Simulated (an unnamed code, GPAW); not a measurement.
# Reading EPR parameters

A crystal has the composition Cs2MF4, where M is a 4d element. A calculation (PBE+U, spin-orbit coupling in second variation, the unnamed code) gives:

| Quantity | Value |
| --- | --- |
| S | 1/2 |
| g, averaged over the cell's ions | 2.1038, 2.2062, 2.2079 |
| moment in its sphere | 0.52 μB |

**Question.** Which ion is it, and why?

The crystal is Cs2AgF4, space group Cmce. The spin sits on Ag, with 6 F at 2.11 to 2.44 Å round it. With the usual charges of the other elements M must be +2. High-spin ions of that charge with S = 1/2 are d9 and d1, Ag and Y; the sign of the g shift picks Ag²⁺ d⁹. Low-spin ions are left aside. The shift is positive: in a shell more than half full the orbital moment adds to the spin.

Cost of the run (unnamed code, SCF, magnetic anisotropy and fields at the nuclei, PBE+U, spin-polarised, Cs2AgF4, 14 atoms, k-mesh 3×3×3, cutoff 420 eV): 95 s of wall time on 4 threads of Arm Neoverse V2, shared host.

[Hosts, paths, dates, database ids (printed as entryN), source tags and the programs' standing remarks are cut or masked in the printed files.]
